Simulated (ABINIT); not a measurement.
# CdS (Hawleyite): G0W0 with ABINIT, start to end, part 2 of 3

Wanted: ground state, empty states, screening and self-energy for CdS (Hawleyite).

ABINIT 10.8.3; LDA and many-body steps on it, plane waves. Known limits of the many-body steps: not at the basis limit; no spin-orbit coupling; coarse k mesh.

So far. Step 2 (Ground state): The gap is direct, at Γ.

### 3. Bands along the symmetry lines

Level of this step: DFT, LDA, plane waves, norm-conserving pseudopotentials (ABINIT).

Levels along a band path, at the cheap level, show where the edges lie and whether the meshes to come will hold them.

Input file run.abi:

```
acell 3*1.0 Angstrom
rprim 
  -0.000000000000 2.916500000000 2.916500000000
  2.916500000000 -0.000000000000 2.916500000000
  2.916500000000 2.916500000000 -0.000000000000
ntypat 2
znucl 48 16
natom 2
typat 1 2
xred 
  0.000000000000 0.000000000000 0.000000000000
  0.250000000000 0.250000000000 0.250000000000
pp_dirpath "pseudos"
pseudos "Cd.upf, S.upf"
ecut 47
iscf -2
irdden 1
kptopt 0
nkpt 50
kpt 
  0.00000000 0.00000000 0.00000000
  -0.06250000 -0.06250000 0.00000000
  -0.12500000 -0.12500000 0.00000000
  -0.18750000 -0.18750000 0.00000000
  -0.25000000 -0.25000000 0.00000000
  -0.31250000 -0.31250000 0.00000000
  -0.37500000 -0.37500000 0.00000000
  -0.43750000 -0.43750000 0.00000000
  -0.50000000 -0.50000000 0.00000000
  -0.48437500 -0.48437500 0.03125000
  -0.46875000 -0.46875000 0.06250000
  -0.45312500 -0.45312500 0.09375000
  -0.43750000 -0.43750000 0.12500000
  -0.42187500 -0.42187500 0.15625000
  -0.40625000 -0.40625000 0.18750000
  -0.39062500 -0.39062500 0.21875000
  -0.37500000 -0.37500000 0.25000000
  -0.37500000 0.00000000 0.37500000
  -0.32812500 0.00000000 0.32812500
  -0.28125000 0.00000000 0.28125000
  -0.23437500 0.00000000 0.23437500
  -0.18750000 0.00000000 0.18750000
  -0.14062500 0.00000000 0.14062500
  -0.09375000 0.00000000 0.09375000
  -0.04687500 0.00000000 0.04687500
  0.00000000 0.00000000 0.00000000
  0.00000000 0.00000000 0.06250000
  0.00000000 0.00000000 0.12500000
  0.00000000 0.00000000 0.18750000
  0.00000000 0.00000000 0.25000000
  0.00000000 0.00000000 0.31250000
  0.00000000 0.00000000 0.37500000
  0.00000000 0.00000000 0.43750000
  0.00000000 0.00000000 0.50000000
  -0.06250000 -0.03125000 0.46875000
  -0.12500000 -0.06250000 0.43750000
  -0.18750000 -0.09375000 0.40625000
  -0.25000000 -0.12500000 0.37500000
  -0.31250000 -0.15625000 0.34375000
  -0.37500000 -0.18750000 0.31250000
  -0.43750000 -0.21875000 0.28125000
  -0.50000000 -0.25000000 0.25000000
  -0.50000000 -0.28125000 0.21875000
  -0.50000000 -0.31250000 0.18750000
  -0.50000000 -0.34375000 0.15625000
  -0.50000000 -0.37500000 0.12500000
  -0.50000000 -0.40625000 0.09375000
  -0.50000000 -0.43750000 0.06250000
  -0.50000000 -0.46875000 0.03125000
  -0.50000000 -0.50000000 0.00000000
istwfk *1
nband 23
nbdbuf 5
tolwfr 1e-07
nstep 50
prtwf 0
prtvol 0
indata_prefix "in"
outdata_prefix "out"
tmpdata_prefix "tmp"
```

Run with:

```console
$ OMP_NUM_THREADS=1 mpirun -n 4 abinit run.abi > log
```

Numbers of over 12 decimals in the logs are rounded to 6 here.

The log of the run:

```text
.Version 10.8.3 of ABINIT. v10.8.2 released Aug 2026.

 Symmetries : space group F-4 3 m (#216); Bravais cF (face-center cubic)
[... echo of the input left out ...]
== DATASET  1 ==================================================================
-   mpi_nproc: 4, omp_nthreads: 1 (-1 if OMP is not activated)

--- !DatasetInfo
iteration_state: {dtset: 1, }
dimensions: {natom: 2, nkpt: 50, mband: 23, nsppol: 1, nspinor: 1, nspden: 1, mpw: 5180, }
cutoff_energies: {ecut:  47.0, pawecutdg:  -1.0, }
electrons: {nelect:   2.60000000E+01, charge:   0.00000000E+00, occopt:   1.00000000E+00, tsmear:   1.00000000E-02, }

 Real(R)+Recip(G) space primitive vectors, cartesian coordinates (Bohr,Bohr^-1):
 R(1)=  0.0000000  5.5113862  5.5113862  G(1)= -0.0907213  0.0907213  0.0907213
 R(2)=  5.5113862  0.0000000  5.5113862  G(2)=  0.0907213 -0.0907213  0.0907213
 R(3)=  5.5113862  5.5113862  0.0000000  G(3)=  0.0907213  0.0907213 -0.0907213
 Unit cell volume ucvol=  3.3482088E+02 bohr^3
 Angles (23,13,12)=  6.00000000E+01  6.00000000E+01  6.00000000E+01 degrees

 getcut: wavevector=  0.0000  0.0000  0.0000  ngfft=  50  50  50
         ecut(hartree)=     47.000   => boxcut(ratio)=   2.07948

--- Pseudopotential description ------------------------------------------------
- Cd Generated using ONCVPSP code by D. R. Hamann
- 48.00000  20.00000  180309                  znucl, zion, pspdat
12 -1012 2 -1 1336                            pspcod,pspxc,lmax,lloc,mmax
     nproj     2     2     2
  pspatm : epsatm=   23.37058476
         --- l  ekb(1:nproj) -->
             0   94.865817    3.943170
             1    8.821348    1.309255
             2    2.251838   -0.763126
 pspatm: atomic psp has been read  and splines computed

- S Generated using ONCVPSP code by D. R. Hamann
- 16.00000   6.00000  180309                  znucl, zion, pspdat
12 -1012 2 -1 1132                            pspcod,pspxc,lmax,lloc,mmax
     nproj     2     2     2
  pspatm : epsatm=    8.64647033
         --- l  ekb(1:nproj) -->
[...]
pspatm: atomic psp has been read  and splines computed

--------------------------------------------------------------------------------

================================================================================
 prteigrs : about to open file out_EIG
 Non-SCF case, kpt    1 (  0.00000  0.00000  0.00000), residuals and eigenvalues=
  2.59E-08  4.46E-08  6.57E-08  9.09E-08  3.30E-08  2.95E-08  2.94E-08  5.07E-08
  2.25E-08  5.75E-08  3.14E-08  5.30E-08  9.38E-08  3.66E-08  3.69E-08  4.82E-08
  6.80E-08  7.45E-08  4.20E-08  1.23E-06  8.73E-08  4.61E-08  1.64E-06
 -3.5660E+00 -2.1385E+00 -2.1385E+00 -2.1385E+00 -3.0383E-01 -1.3413E-01
 -1.3413E-01 -1.3413E-01 -1.1628E-01 -1.1628E-01  1.5079E-01  1.5079E-01
  1.5079E-01  1.8240E-01  3.8360E-01  3.8360E-01  3.8360E-01  5.5736E-01
  5.6708E-01  5.6708E-01  6.2949E-01  6.2949E-01  6.2949E-01
[...]
5.7018E-01  6.0302E-01  6.5034E-01  6.5034E-01  6.5164E-01
[...]
Non-SCF case, kpt   49 ( -0.50000 -0.46875  0.03125), residuals and eigenvalues=
[...]
5.9779E-01  6.3397E-01  6.3399E-01  6.8870E-01  7.7087E-01
 Non-SCF case, kpt   50 ( -0.50000 -0.50000  0.00000), residuals and eigenvalues=
[...]
-1.2114E-01 -1.2114E-01 -1.1302E-01 -9.9922E-02  1.5892E-03  8.0196E-02
  8.0196E-02  2.7251E-01  3.0330E-01  4.7844E-01  5.3765E-01  5.3765E-01
  5.9381E-01  6.3419E-01  6.3419E-01  6.8468E-01  7.7297E-01

--- !ResultsGS
iteration_state: {dtset: 1, }
comment   : Summary of ground state results
lattice_vectors:
- [ -0.0000000,   5.5113862,   5.5113862, ]
- [  5.5113862,  -0.0000000,   5.5113862, ]
- [  5.5113862,   5.5113862,  -0.0000000, ]
lattice_lengths: [   7.79428,    7.79428,    7.79428, ]
lattice_angles: [ 60.000,  60.000,  60.000, ] # degrees, (23, 13, 12)
lattice_volume:   3.3482088E+02
convergence: {deltae:  0.000E+00, res2:  0.000E+00, residm:  9.984E-08, diffor:  0.000E+00, }
etotal    :  -1.86388629E+02
entropy   :   0.00000000E+00
fermie    :   1.50789187E-01
cartesian_stress_tensor: null
pressure_GPa: null
xred      :
- [  0.0000E+00,   0.0000E+00,   0.0000E+00, Cd]
- [  2.5000E-01,   2.5000E-01,   2.5000E-01,  S]
cartesian_forces: null
force_length_stats: {min: null, max: null, mean: null, }

 Integrated electronic density in atomic spheres:
 ------------------------------------------------
 Atom  Sphere_radius  Integrated_density
[...]
================================================================================

 ----iterations are completed or convergence reached----

 Mean square residual over all n,k,spin=   51.615E-09; max=  99.836E-09
 reduced coordinates (array xred) for    2 atoms
       0.000000000000      0.000000000000      0.000000000000
       0.250000000000      0.250000000000      0.250000000000

 cartesian coordinates (angstrom) at end:
    1      0.000000     0.000000     0.000000
    2      1.458250     1.458250     1.458250
 length scales=  1.889726125908  1.889726125908  1.889726125908 bohr
              =  1.000000000000  1.000000000000  1.000000000000 angstroms
 prteigrs : about to open file out_EIG
 Eigenvalues (hartree) for nkpt=  50  k points:
 kpt#   1, nband= 23, wtk=  1.00000, kpt=  0.0000  0.0000  0.0000 (reduced coord)
[...]
kpt#   2, nband= 23, wtk=  1.00000, kpt= -0.0625 -0.0625  0.0000 (reduced coord)
[...]
kpt#   3, nband= 23, wtk=  1.00000, kpt= -0.1250 -0.1250  0.0000 (reduced coord)
[...]
kpt#  49, nband= 23, wtk=  1.00000, kpt= -0.5000 -0.4687  0.0313 (reduced coord)
[...]
0.53048    0.53809    0.59779    0.63397    0.63399    0.68870    0.77087
 kpt#  50, nband= 23, wtk=  1.00000, kpt= -0.5000 -0.5000  0.0000 (reduced coord)
  -3.56599   -2.13855   -2.13853   -2.13853   -0.28234   -0.12650   -0.12114   -0.12114
  -0.11302   -0.09992    0.00159    0.08020    0.08020    0.27251    0.30330    0.47844
   0.53765    0.53765    0.59381    0.63419    0.63419    0.68468    0.77297

== END DATASET(S) ==============================================================
================================================================================

 -outvars: echo values of variables after computation  --------
            nband          23
             nkpt          50
          spgroup         216
 [... the other variables as echoed above ...]

 Calculation completed.
```

It took 29 s on 4 MPI ranks of Arm Neoverse V1, shared host; peak memory 0.36 GiB.

Numbers from this step:

| Quantity | Value |
| --- | --- |
| gap | 0.8602 eV |
| k of the valence top | 0, 0, 0 |
| k of the conduction bottom | 0, 0, 0 |
| least direct gap | 0.8602 eV |

The gap is 0.860 eV, as in the run before at this level.

The electronic bands at the labelled points (eV, zero at the top of the highest filled band):

| point | band 10 | band 11 | band 12 | band 13 | band 14 | band 15 | band 16 | band 17 |
| --- | --- | --- | --- | --- | --- | --- | --- | --- |
| Γ | -7.27 | 0.00 | 0.00 | 0.00 | 0.86 | 6.34 | 6.34 | 6.34 |
| halfway | -7.22 | -2.40 | -1.05 | -1.05 | 3.38 | 4.60 | 7.92 | 7.92 |
| X | -6.82 | -4.06 | -1.92 | -1.92 | 3.31 | 4.15 | 8.92 | 10.53 |
| halfway | -6.76 | -4.05 | -2.20 | -1.83 | 3.61 | 4.46 | 8.67 | 9.82 |
| U | -6.68 | -4.05 | -2.60 | -1.56 | 4.01 | 5.26 | 8.22 | 8.84 |
| jump to K | -6.68 | -4.05 | -2.60 | -1.56 | 4.01 | 5.26 | 8.22 | 8.84 |
| halfway | -7.21 | -2.85 | -1.41 | -0.44 | 3.39 | 5.88 | 6.54 | 7.09 |
| Γ | -7.27 | 0.00 | 0.00 | 0.00 | 0.86 | 6.34 | 6.34 | 6.34 |
| halfway | -7.26 | -2.58 | -0.41 | -0.41 | 2.54 | 6.05 | 6.85 | 6.85 |
| L | -6.89 | -4.52 | -0.77 | -0.77 | 2.76 | 6.82 | 6.82 | 7.21 |
| halfway | -6.77 | -4.23 | -1.99 | -1.25 | 4.17 | 5.60 | 7.00 | 8.15 |
| W | -6.63 | -4.01 | -2.33 | -2.24 | 5.23 | 5.25 | 6.99 | 7.79 |
| halfway | -6.72 | -4.04 | -2.14 | -2.08 | 4.04 | 4.64 | 8.41 | 8.73 |
| X | -6.82 | -4.06 | -1.92 | -1.92 | 3.31 | 4.15 | 8.92 | 10.53 |

### 4. Empty states on the mesh, 4×4×4 mesh, 275 bands

The sums over transitions need many empty states on a uniform mesh; this step solves for them.

Input file run.abi:

```
acell 3*1.0 Angstrom
rprim 
  -0.000000000000 2.916500000000 2.916500000000
  2.916500000000 -0.000000000000 2.916500000000
  2.916500000000 2.916500000000 -0.000000000000
ntypat 2
znucl 48 16
natom 2
typat 1 2
xred 
  0.000000000000 0.000000000000 0.000000000000
  0.250000000000 0.250000000000 0.250000000000
pp_dirpath "pseudos"
pseudos "Cd.upf, S.upf"
ecut 47
ngkpt 4 4 4
nshiftk 1
shiftk 0 0 0
kptopt 1
chksymbreak 0
iscf -2
irdden 1
istwfk *1
nband 275
nbdbuf 24
tolwfr 1e-09
nstep 60
prtvol 0
indata_prefix "in"
outdata_prefix "out"
tmpdata_prefix "tmp"
```

The log of the run:

```text
.Version 10.8.3 of ABINIT. v10.8.2 released Aug 2026.

 Symmetries : space group F-4 3 m (#216); Bravais cF (face-center cubic)
[... echo of the input left out ...]
== DATASET  1 ==================================================================
-   mpi_nproc: 4, omp_nthreads: 1 (-1 if OMP is not activated)

--- !DatasetInfo
iteration_state: {dtset: 1, }
dimensions: {natom: 2, nkpt: 8, mband: 275, nsppol: 1, nspinor: 1, nspden: 1, mpw: 5180, }
cutoff_energies: {ecut:  47.0, pawecutdg:  -1.0, }
electrons: {nelect:   2.60000000E+01, charge:   0.00000000E+00, occopt:   1.00000000E+00, tsmear:   1.00000000E-02, }

 Real(R)+Recip(G) space primitive vectors, cartesian coordinates (Bohr,Bohr^-1):
 R(1)=  0.0000000  5.5113862  5.5113862  G(1)= -0.0907213  0.0907213  0.0907213
 R(2)=  5.5113862  0.0000000  5.5113862  G(2)=  0.0907213 -0.0907213  0.0907213
 R(3)=  5.5113862  5.5113862  0.0000000  G(3)=  0.0907213  0.0907213 -0.0907213
 Unit cell volume ucvol=  3.3482088E+02 bohr^3
 Angles (23,13,12)=  6.00000000E+01  6.00000000E+01  6.00000000E+01 degrees

 getcut: wavevector=  0.0000  0.0000  0.0000  ngfft=  50  50  50
         ecut(hartree)=     47.000   => boxcut(ratio)=   2.07948

--- Pseudopotential description ------------------------------------------------
- Cd Generated using ONCVPSP code by D. R. Hamann
- 48.00000  20.00000  180309                  znucl, zion, pspdat
12 -1012 2 -1 1336                            pspcod,pspxc,lmax,lloc,mmax
     nproj     2     2     2
  pspatm : epsatm=   23.37058476
         --- l  ekb(1:nproj) -->
             0   94.865817    3.943170
             1    8.821348    1.309255
             2    2.251838   -0.763126
 pspatm: atomic psp has been read  and splines computed

- S Generated using ONCVPSP code by D. R. Hamann
- 16.00000   6.00000  180309                  znucl, zion, pspdat
12 -1012 2 -1 1132                            pspcod,pspxc,lmax,lloc,mmax
     nproj     2     2     2
  pspatm : epsatm=    8.64647033
         --- l  ekb(1:nproj) -->
[...]
pspatm: atomic psp has been read  and splines computed

--------------------------------------------------------------------------------

================================================================================
 prteigrs : about to open file out_EIG
 Non-SCF case, kpt    1 (  0.00000  0.00000  0.00000), residuals and eigenvalues=
  8.90E-10  2.41E-10  2.42E-10  2.05E-10  2.91E-10  1.41E-10  1.95E-10  3.16E-10
  1.28E-10  1.79E-10  5.41E-11  6.17E-11  7.22E-10  2.54E-10  7.90E-11  1.69E-10
  8.67E-10  7.93E-10  2.05E-10  3.35E-10  4.57E-11  1.98E-10  7.94E-10  5.13E-10
[...]
-3.5660E+00 -2.1385E+00 -2.1385E+00 -2.1385E+00 -3.0383E-01 -1.3413E-01
 -1.3413E-01 -1.3413E-01 -1.1628E-01 -1.1628E-01  1.5079E-01  1.5079E-01
  1.5079E-01  1.8240E-01  3.8360E-01  3.8360E-01  3.8360E-01  5.5736E-01
[...]
5.8585E+00  5.8585E+00  5.9476E+00  5.9592E+00  5.9592E+00  5.9592E+00
  5.9870E+00  5.9870E+00  5.9870E+00  6.1314E+00  6.1630E+00  6.1635E+00
  6.1648E+00  6.2064E+00  6.2101E+00  6.2138E+00  6.2282E+00
 prteigrs : prtvol=0 or 1, do not print more k-points.

--- !ResultsGS
iteration_state: {dtset: 1, }
comment   : Summary of ground state results
lattice_vectors:
- [ -0.0000000,   5.5113862,   5.5113862, ]
- [  5.5113862,  -0.0000000,   5.5113862, ]
- [  5.5113862,   5.5113862,  -0.0000000, ]
lattice_lengths: [   7.79428,    7.79428,    7.79428, ]
lattice_angles: [ 60.000,  60.000,  60.000, ] # degrees, (23, 13, 12)
lattice_volume:   3.3482088E+02
convergence: {deltae:  0.000E+00, res2:  0.000E+00, residm:  9.964E-10, diffor:  0.000E+00, }
etotal    :  -1.86388629E+02
entropy   :   0.00000000E+00
fermie    :   1.50789187E-01
cartesian_stress_tensor: null
pressure_GPa: null
xred      :
- [  0.0000E+00,   0.0000E+00,   0.0000E+00, Cd]
- [  2.5000E-01,   2.5000E-01,   2.5000E-01,  S]
cartesian_forces: null
force_length_stats: {min: null, max: null, mean: null, }

 Integrated electronic density in atomic spheres:
 ------------------------------------------------
 Atom  Sphere_radius  Integrated_density
[...]
================================================================================

 ----iterations are completed or convergence reached----

 Mean square residual over all n,k,spin=   30.684E-11; max=  99.637E-11
 reduced coordinates (array xred) for    2 atoms
[...]
0.250000000000      0.250000000000      0.250000000000

 cartesian coordinates (angstrom) at end:
    1      0.000000     0.000000     0.000000
    2      1.458250     1.458250     1.458250
 length scales=  1.889726125908  1.889726125908  1.889726125908 bohr
              =  1.000000000000  1.000000000000  1.000000000000 angstroms
 prteigrs : about to open file out_EIG
 Eigenvalues (hartree) for nkpt=   8  k points:
 kpt#   1, nband=275, wtk=  0.01563, kpt=  0.0000  0.0000  0.0000 (reduced coord)
[...]
5.77629    5.77629    5.85851    5.85851    5.94763    5.95920    5.95920    5.95920
   5.98705    5.98705    5.98705    6.13136    6.16296    6.16350    6.16484    6.20640
   6.21013    6.21377    6.22819
 prteigrs : prtvol=0 or 1, do not print more k-points.

== END DATASET(S) ==============================================================
================================================================================

 -outvars: echo values of variables after computation  --------
            nband         275
             nkpt           8
          spgroup         216
 [... the other variables as echoed above ...]

 Calculation completed.
```

Wall time 3.5 min (4 MPI ranks); peak memory 0.53 GiB.

Numbers from this step:

```yaml
gap: 0.8602 eV
k_of_the_valence_top: 0, 0, 0
k_of_the_conduction_bottom: 0, 0, 0
least_direct_gap: 0.8602 eV
k_points_computed: 8
lowest_point_of_the_top_converged_band_above_the_valence_top: 152.6145 eV
```

On this mesh the gap is 0.860 eV.

### 5. Screening, 4×4×4 mesh, 251 bands, screening to 244.9 eV

The RPA dielectric matrix is built and inverted for each q.

This step: RPA screening on LDA, plane waves, norm-conserving pseudopotentials.

Edit run.abi of step 4 so:

```diff
@@ -20,10 +20,11 @@
 chksymbreak 0
-iscf -2
-irdden 1
 istwfk *1
-nband 275
-nbdbuf 24
-tolwfr 1e-09
-nstep 60
-prtvol 0
+occopt 1
+irdwfk 1
+optdriver 3
+nband 251
+ecuteps 9
+inclvkb 2
+awtr 1
+symchi 1
 indata_prefix "in"
```

The log of the run:

```text
.Version 10.8.3 of ABINIT. v10.8.2 released Aug 2026.

 Symmetries : space group F-4 3 m (#216); Bravais cF (face-center cubic)
[... echo of the input left out ...]
== DATASET  1 ==================================================================
-   mpi_nproc: 4, omp_nthreads: 1 (-1 if OMP is not activated)

--- !DatasetInfo
iteration_state: {dtset: 1, }
dimensions: {natom: 2, nkpt: 8, mband: 251, nsppol: 1, nspinor: 1, nspden: 1, mpw: 5180, }
cutoff_energies: {ecut:  47.0, pawecutdg:  -1.0, }
electrons: {nelect:   2.60000000E+01, charge:   0.00000000E+00, occopt:   1.00000000E+00, tsmear:   1.00000000E-02, }

 SCREENING: Calculation of the susceptibility and dielectric matrices

 Based on a program developped by R.W. Godby, V. Olevano, G. Onida, and L. Reining.
 Incorporated in ABINIT by V. Olevano, G.-M. Rignanese, and M. Torrent.
.Using double precision arithmetic ; gwpc =  8

[... cell and pseudopotentials left out ...]
--------------------------------------------------------------------------------

 ==== K-mesh for the wavefunctions ====
 Number of points in the irreducible wedge :     8
[... list of points left out ...]
 Together with 24 symmetry operations and time-reversal symmetry
 yields    64 points in the full Brillouin Zone.

 ==== Q-mesh for the screening function ====
 Number of points in the irreducible wedge :     8
[... list of points left out ...]
 Together with 24 symmetry operations and time-reversal symmetry
 yields    64 points in the full Brillouin Zone.

 setmesh: FFT mesh size selected  =    36x   36x   36
          total number of points  =        46656

 vcoul_init : cutoff-mode = AUXILIARY_FUNCTION
 q-points for optical limit:   1
     1)      0.000010    0.000020    0.000030

- screening: taking advantage of time-reversal symmetry
- Maximum band index for partially occupied states nbvw = 13
- Remaining bands to be divided among processors   nbcw = 238
- Number of bands treated by each node ~59

 Number of electrons calculated from density =   26.0000; Expected =   26.0000
 average of density, n =  0.077653
 r_s =    1.4541
 omega_plasma =   26.8804 [eV]

 calculating chi0 at frequencies [eV] :
  1    0.000000E+00    0.000000E+00
  2    0.000000E+00    2.688042E+01

--------------------------------------------------------------------------------
  q-point number  1        q = ( 0.000000, 0.000000, 0.000000) [r.l.u.]
--------------------------------------------------------------------------------
[... chi0 elements left out ...]
 For q-point:  0.000010 0.000020 0.000030
  dielectric constant =  18.5002
  dielectric constant without local fields =  19.3640

  Average fulfillment of the sum rule on Im[epsilon] for q-point    1 :     84.05  [%]
[... wings left out ...]
  q-point number  2        q = ( 0.250000, 0.000000, 0.000000) [r.l.u.]
--------------------------------------------------------------------------------
[... chi0 elements left out ...]
  Average fulfillment of the sum rule on Im[epsilon] for q-point    2 :     90.10  [%]

 [... 6 further q-points ...]
```

Run time: 3.4 min. Hardware: 4 MPI ranks; peak memory 2.3 GiB; 14 min of CPU time.

Numbers from this step:

```yaml
eps_infinity_with_local_fields_on_this_mesh_along_the_program_s_q_direction: 18.50
the_same_without_local_fields: 19.36
plasma_frequency: 26.88 eV
plane_waves_in_the_screening_matrix: 411
```

Local fields lower ε∞ by 4 %. On a Γ-centred mesh this coarse the value itself is usually too large, while a short band sum pulls it down.

(Continued in part 3 of 3.)

[Paths, hosts, dates, memory and timing lines, banners, echoed tables and standing remarks are left out of the program output.]

[Logs are printed without paths, hosts, clocks, repeated set-up lines and the standing remarks that a program may print on its own settings, such as how far it seeks lower states.]

[Runs of the session that timed out or met a known fault of the program may be left out.]

[Hosts, paths, dates, database ids (printed as entryN), source tags and the programs' standing remarks are cut or masked in the printed files.]

[G0W0 gaps are taken among the corrected bands and points alone; a level outside them can change the order at an edge.]

[Where the unnamed code stands beside ABINIT at settings called matched, ABINIT's density can come from a denser mesh and the files from another edition; pairs whose starting gaps differed by over 0.03 eV were left out, so agreement reads better than it is.]
